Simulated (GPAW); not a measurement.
**Energy-loss spectra of CdSe at finite momentum**

What would EELS show for CdSe at finite q?

Main program and level: GPAW 26.7.0; DFT, LDA, plane-wave PAW (GPAW data sets), scalar-relativistic, RPA, finite momentum transfer.

### Step 1. Starting point

It takes space group F-43m (No. 216, cubic). The conventional cell has a = 6.141 Å, b = 6.141 Å, c = 6.141 Å, α = 90.00°, β = 90.00°, γ = 90.00°. Nearest to Cd lie 4 Se at 2.66 Å. Nearest to Se lie 4 Cd at 2.66 Å. Farther neighbours and most contacts between anions are not listed.

### Step 2. Ground state

First the ground state: is it a metal or has it a gap?

This step: DFT, LDA, plane-wave PAW (GPAW data sets), scalar-relativistic, ground state (GPAW 26.7.0).

gs.py

```python
from ase import Atoms
from ase.dft.bandgap import bandgap
from gpaw import GPAW, PW, FermiDirac

atoms = Atoms(['Cd', 'Se'],
              cell=[[0.00000000, 3.07027120, 3.07027120],
                    [3.07027120, 0.00000000, 3.07027120],
                    [3.07027120, 3.07027120, 0.00000000]],
              scaled_positions=[[0.00000000, 0.00000000, 0.00000000],
                                [0.25000000, 0.25000000, 0.25000000]],
              pbc=[True, True, True])
atoms.calc = GPAW(mode=PW(500), xc='LDA', kpts={'size': (6, 6, 6), 'gamma': True},
                  occupations=FermiDirac(0.05), maxiter=150, txt='gs.txt')
print('energy (eV)', atoms.get_potential_energy())
print('Fermi level (eV)', atoms.calc.get_fermi_level())
print('valence electrons', atoms.calc.get_number_of_electrons())
print('gap (eV)', bandgap(atoms.calc, output=None)[0])
print('direct gap (eV)', bandgap(atoms.calc, direct=True, output=None)[0])
atoms.calc.write('gs.gpw')
```

Started as:

```sh
OMP_NUM_THREADS=1 python gs.py
```

Numbers of over 12 decimals in the logs are rounded to 6 here.

Output:

```text
__  _  _
 | _ |_)|_||  |
 |__||  | ||/\| - 26.7.0

Versions:
  Python: 3.12.14
  ASE:    3.29.0
  Numpy:  2.5.5
  Scipy:  1.18.1
  Libxc:  7.0.0

Input parameters:
  mode=PW(ecut=500.0),
  kpts=MonkhorstPack(size=(6, 6, 6), gamma=True),
  maxiter=150,
  occupations=Occupations(name='fermi-dirac', width=0.05, fixmagmom=False),
  xc=XC(name='LDA')

Diagonalizing LCAO Hamiltonian
Converting LCAO to pw mode

            Se
[...]
|          1 |        -4.778 |     2.000 |
|          2 |        -4.778 |     2.000 |
[...]
|         11 |         8.798 |     0.000 |
|         12 |         8.798 |     0.000 |

Gap: 0.267 eV
Transition (v -> c):
  (s=0, k=0, n=8, [0.00, 0.00, 0.00]) -> (s=0, k=0, n=9, [0.00, 0.00, 0.00])
No difference between direct/indirect transitions

--- standard output ---
energy (eV) -6.917563
Fermi level (eV) 3.189118
valence electrons 18.0
gap (eV) 0.266928
direct gap (eV) 0.266928
[key lines of the parts left out:]
Converged in 9 steps
Free energy:      -6.917773
dipole moment: (-23.587708, -23.587708, -23.587708)  # |e|*Ang
```

Run time: 5.5 s. Hardware: 1 thread of Arm Neoverse V2, shared host; peak memory 0.14 GiB.

Numbers from this step:

* energy: -6.918 eV
* Fermi energy: 3.189 eV
* gap on the k-mesh: 0.2669 eV
* direct gap on the mesh: 0.2669 eV
* electrons: 18

There is a gap, 0.27 eV on this mesh (points off the mesh can give less).

### Step 3. Loss at finite momentum

The inverse dielectric function at finite momentum is what electrons and inelastic X-rays measure.

This step: DFT, LDA, plane-wave PAW (GPAW data sets), scalar-relativistic, RPA, finite momentum transfer (GPAW 26.7.0).

eels.py

```python
import numpy as np
from gpaw.response.df import DielectricFunction

df = DielectricFunction('full.gpw', frequencies={'type': 'nonlinear', 'domega0': 0.03, 'omega2': 8},
                        ecut=30,
                        eta=0.2,
                        nbands=38,
                        txt='df.txt')
for i, q_c in enumerate([[0.0000000000, 0.0625000000, 0.0000000000], [0.0000000000, 0.1250000000, 0.0000000000], [0.0000000000, 0.1875000000, 0.0000000000], [0.0000000000, 0.3750000000, 0.0000000000], [0.0000000000, 0.5000000000, 0.0000000000]]):
    df.get_eels_spectrum(xc='RPA', q_c=np.array(q_c), filename=f'eels_{i}.csv')
```

Started as:

```sh
OMP_NUM_THREADS=1 python eels.py
```

Output:

```text
Using integrator: PointIntegrator
NonLinearFrequencyDescriptor(from 0.000 to 47.253 eV, 458 points)
Nonperiodic BCs:  [False False False]
Using integrator: PointIntegrator
NonLinearFrequencyDescriptor(from 0.000 to 47.253 eV, 458 points)
Nonperiodic BCs:  [False False False]

Calculating chi0 body with:
    Ground state adapter containing:
    Number of spins: 1
    Number of kpoints: 4096
    Number of irreducible kpoints: 145
    Number of completely occupied states: 9
    Number of partially occupied states: 9

    Linear response parametrization:
    q_c: [0.0, 0.0625, 0.0]
    Number of frequency points: 458
    Planewave cutoff: 30.0
    Number of bands: 38
    Number of planewaves: 18
    Broadening (eta): 0.2

Integrating chi0 body.

Symmetries of q_c:
    Direct symmetries (Uq -> q): 6
    Indirect symmetries (TUq -> q): 0
In total 6 allowed symmetries.

816 groups of equivalent kpoints. 80.078125% reduction.

Integral kind: spectral function
```

Run time: 3.5 min. Hardware: 1 thread; peak memory 0.25 GiB.

This step gave:

```
centre of weight of the strongest loss peak in the window : 14.94 eV
```

The momentum lies along (0.58, -0.58, 0.58); sum at mesh points, not converged in k. Loss function −Im 1/ε(q,E) against energy loss; read off at these points:

| energy loss (eV) | q = 0.11 Å⁻¹ | q = 0.22 Å⁻¹ | q = 0.33 Å⁻¹ | q = 0.66 Å⁻¹ | q = 0.89 Å⁻¹ |
| --- | --- | --- | --- | --- | --- |
| 0.0 | 0 | 0 | 0 | 0 | 0 |
| 1.0 | 0.0307 | 0.0130 | 0.00635 | 0.00218 | 0.00163 |
| 2.0 | 0.0469 | 0.0413 | 0.0279 | 0.00645 | 0.00493 |
| 3.0 | 0.0770 | 0.0632 | 0.0536 | 0.0172 | 0.0117 |
| 4.0 | 0.120 | 0.120 | 0.112 | 0.0440 | 0.0254 |
| 5.0 | 0.115 | 0.119 | 0.126 | 0.103 | 0.0640 |
| 6.0 | 0.215 | 0.199 | 0.179 | 0.162 | 0.136 |
| 7.0 | 0.201 | 0.195 | 0.197 | 0.182 | 0.144 |
| 8.0 | 0.253 | 0.238 | 0.236 | 0.202 | 0.197 |
| 9.0 | 0.448 | 0.442 | 0.431 | 0.294 | 0.229 |
| 10.0 | 0.670 | 0.648 | 0.630 | 0.450 | 0.301 |
| 11.0 | 0.763 | 0.716 | 0.660 | 0.593 | 0.521 |
| 12.0 | 1.14 | 1.09 | 1.04 | 0.784 | 0.571 |
| 12.5 | 1.24 | 1.19 | 1.11 | 0.741 | 0.481 |
| 13.0 | 1.22 | 1.17 | 1.08 | 0.690 | 0.459 |
| 14.0 | 1.03 | 0.994 | 0.944 | 0.672 | 0.524 |
| 14.9 | 1.34 | 1.30 | 1.21 | 0.854 | 0.639 |
| 15.0 | 1.33 | 1.28 | 1.21 | 0.877 | 0.654 |
| 16.0 | 1.11 | 1.09 | 1.10 | 1.02 | 0.857 |
| 17.0 | 0.994 | 1.02 | 1.03 | 1.00 | 0.846 |
| 17.7 | 0.984 | 0.987 | 1.00 | 1.08 | 0.950 |
| 18.0 | 0.871 | 0.884 | 0.914 | 1.05 | 0.947 |
| 19.0 | 0.683 | 0.717 | 0.752 | 0.850 | 0.862 |
| 20.0 | 0.731 | 0.735 | 0.734 | 0.763 | 0.795 |
| 20.8 | 0.840 | 0.839 | 0.832 | 0.816 | 0.776 |
| 21.0 | 0.825 | 0.828 | 0.827 | 0.822 | 0.775 |
| 22.0 | 0.691 | 0.693 | 0.710 | 0.780 | 0.804 |
| 23.0 | 0.640 | 0.662 | 0.674 | 0.677 | 0.722 |
| 24.0 | 0.656 | 0.659 | 0.661 | 0.698 | 0.740 |
| 25.0 | 0.591 | 0.589 | 0.582 | 0.599 | 0.655 |
| 26.0 | 0.514 | 0.490 | 0.476 | 0.494 | 0.539 |
| 27.0 | 0.490 | 0.474 | 0.467 | 0.469 | 0.493 |
| 28.0 | 0.470 | 0.462 | 0.453 | 0.449 | 0.475 |
| 29.0 | 0.505 | 0.496 | 0.482 | 0.448 | 0.458 |

The most distinct maxima of the loss function −Im 1/ε(q,E) (q = 0.11 Å⁻¹) lie at 12.5, 14.9 and 20.8 eV, the highest at 14.9 eV.

### Step 4. One more variant

In this try the input is made faulty on purpose, to show what that does.

eels.py

```python
import numpy as np
from gpaw.response.df import DielectricFunction

df = DielectricFunction('full.gpw', frequencies={'type': 'nonlinear', 'domega0': 0.03, 'omega2': 8},
                        ecut=30,
                        eta=0.2,
                        nbands=38,
                        txt='df.txt')
for i, q_c in enumerate([[0.0137000000, 0.0000000000, 0.0000000000]]):
    df.get_eels_spectrum(xc='RPA', q_c=np.array(q_c), filename=f'eels_{i}.csv')
```

Started as:

```sh
OMP_NUM_THREADS=1 python eels.py
```

Output:

```text
Using integrator: PointIntegrator
NonLinearFrequencyDescriptor(from 0.000 to 47.253 eV, 458 points)
Nonperiodic BCs:  [False False False]
Using integrator: PointIntegrator
NonLinearFrequencyDescriptor(from 0.000 to 47.253 eV, 458 points)
Nonperiodic BCs:  [False False False]

Calculating chi0 body with:
    Ground state adapter containing:
    Number of spins: 1
    Number of kpoints: 4096
    Number of irreducible kpoints: 145
    Number of completely occupied states: 9
    Number of partially occupied states: 9

    Linear response parametrization:
    q_c: [0.0137, 0.0, 0.0]
    Number of frequency points: 458
    Planewave cutoff: 30.0
    Number of bands: 38
    Number of planewaves: 15
    Broadening (eta): 0.2

Integrating chi0 body.

Symmetries of q_c:
    Direct symmetries (Uq -> q): 6
    Indirect symmetries (TUq -> q): 0
In total 6 allowed symmetries.

816 groups of equivalent kpoints. 80.078125% reduction.

Integral kind: spectral function

--- standard output ---
[traceback left out]
ValueError: Requested k-point is not on the grid. Please check that your q-points of interest are commensurate with the k-point grid.
```

Run time: 1.7 s. Hardware: 1 thread; peak memory 0.23 GiB.

The input was rejected at the start.

The program's message: “ValueError: Requested k-point is not on the grid. Please check that your q-points of interest are commensurate with the k-point grid.”

The fault put into the input: a momentum transfer that is no difference of mesh points.

The base run's input doesn't have this fault.

### Step 5. Loss with ALDA

ALDA on top of RPA lets exchange and correlation respond too.

This step: DFT, LDA, plane-wave PAW (GPAW data sets), scalar-relativistic, linear-response TDDFT with the ALDA kernel, finite momentum transfer (GPAW 26.7.0).

eels.py

```python
import numpy as np
from gpaw.response.df import DielectricFunction

df = DielectricFunction('full.gpw', frequencies={'type': 'nonlinear', 'domega0': 0.03, 'omega2': 8},
                        ecut=30,
                        eta=0.2,
                        nbands=38,
                        txt='df.txt')
for i, q_c in enumerate([[0.0000000000, 0.2500000000, 0.0000000000], [0.0000000000, 0.5000000000, 0.0000000000]]):
    df.get_eels_spectrum(xc='ALDA', q_c=np.array(q_c), filename=f'eels_{i}.csv')
```

Started as:

```sh
OMP_NUM_THREADS=1 python eels.py
```

Output:

```text
Using integrator: PointIntegrator
NonLinearFrequencyDescriptor(from 0.000 to 47.253 eV, 458 points)
Nonperiodic BCs:  [False False False]
Using integrator: PointIntegrator
NonLinearFrequencyDescriptor(from 0.000 to 47.253 eV, 458 points)
Nonperiodic BCs:  [False False False]

Calculating chi0 body with:
    Ground state adapter containing:
    Number of spins: 1
    Number of kpoints: 4096
    Number of irreducible kpoints: 145
    Number of completely occupied states: 9
    Number of partially occupied states: 9

    Linear response parametrization:
    q_c: [0.0, 0.25, 0.0]
    Number of frequency points: 458
    Planewave cutoff: 30.0
    Number of bands: 38
    Number of planewaves: 18
    Broadening (eta): 0.2

Integrating chi0 body.

Symmetries of q_c:
    Direct symmetries (Uq -> q): 6
    Indirect symmetries (TUq -> q): 0
In total 6 allowed symmetries.

816 groups of equivalent kpoints. 80.078125% reduction.

Integral kind: spectral function
```

It took 76 s on 1 thread; peak memory 0.4 GiB.

Read-outs, printed or worked out from the files:

```
centre of weight of the strongest loss peak in the window : 17.13 eV
```

The momentum lies along (0.58, -0.58, 0.58); sum at mesh points, not converged in k. Loss function −Im 1/ε(q,E) against energy loss; read off at these points:

```
energy loss (eV)  q = 0.44 Å⁻¹  q = 0.89 Å⁻¹
             0.0             0             0
             1.0       0.00388       0.00181
             2.0        0.0151       0.00545
             3.0        0.0422        0.0129
             4.0        0.0834        0.0292
             5.0         0.136        0.0781
             6.0         0.171         0.156
             7.0         0.204         0.161
             8.0         0.241         0.227
             9.0         0.401         0.272
            10.0         0.573         0.337
            11.0         0.613         0.559
            12.0         0.976         0.579
            12.2         0.979         0.547
            13.0         0.949         0.483
            14.0         0.863         0.560
            15.0          1.10         0.694
            16.0          1.16         0.895
            17.0          1.13         0.905
            17.5          1.18         0.999
            17.8          1.13          1.05
            18.0          1.05          1.02
            19.0         0.847         0.945
            20.0         0.808         0.873
            20.8         0.937         0.866
            21.0         0.937         0.874
            22.0         0.829         0.912
            23.0         0.740         0.782
            24.0         0.734         0.801
            25.0         0.608         0.687
            26.0         0.499         0.557
            27.0         0.493         0.515
            28.0         0.480         0.492
            29.0         0.480         0.470
```

### Step 6. Results

```json
{"centre of weight of the strongest loss peak in the window (loss at finite momentum, q = 0.11 per Å)": "14.9 eV", "centre of weight of the strongest loss peak in the window (loss with ALDA, q = 0.44 per Å)": "17.1 eV"}
```

What this shows: At q = 0.11 Å⁻¹ the loss function has distinct maxima near 12.5 eV, 14.8 eV, 17.4 eV and 20.8 eV. Heights and fine structure depend on the k-mesh and the broadening typed. The window ends at 30 eV, and stronger loss can lie above it. Excitons are missing, and the LDA gap sets the onset of loss too low as a rule.

[Machine, clock and banner lines and Python warnings are left out of the logs.]

[Logs are printed without paths, hosts, clocks, repeated set-up lines and the standing remarks that a program may print on its own settings, such as how far it seeks lower states.]

[Hosts, paths, dates, database ids (printed as entryN), source tags and the programs' standing remarks are cut or masked in the printed files.]
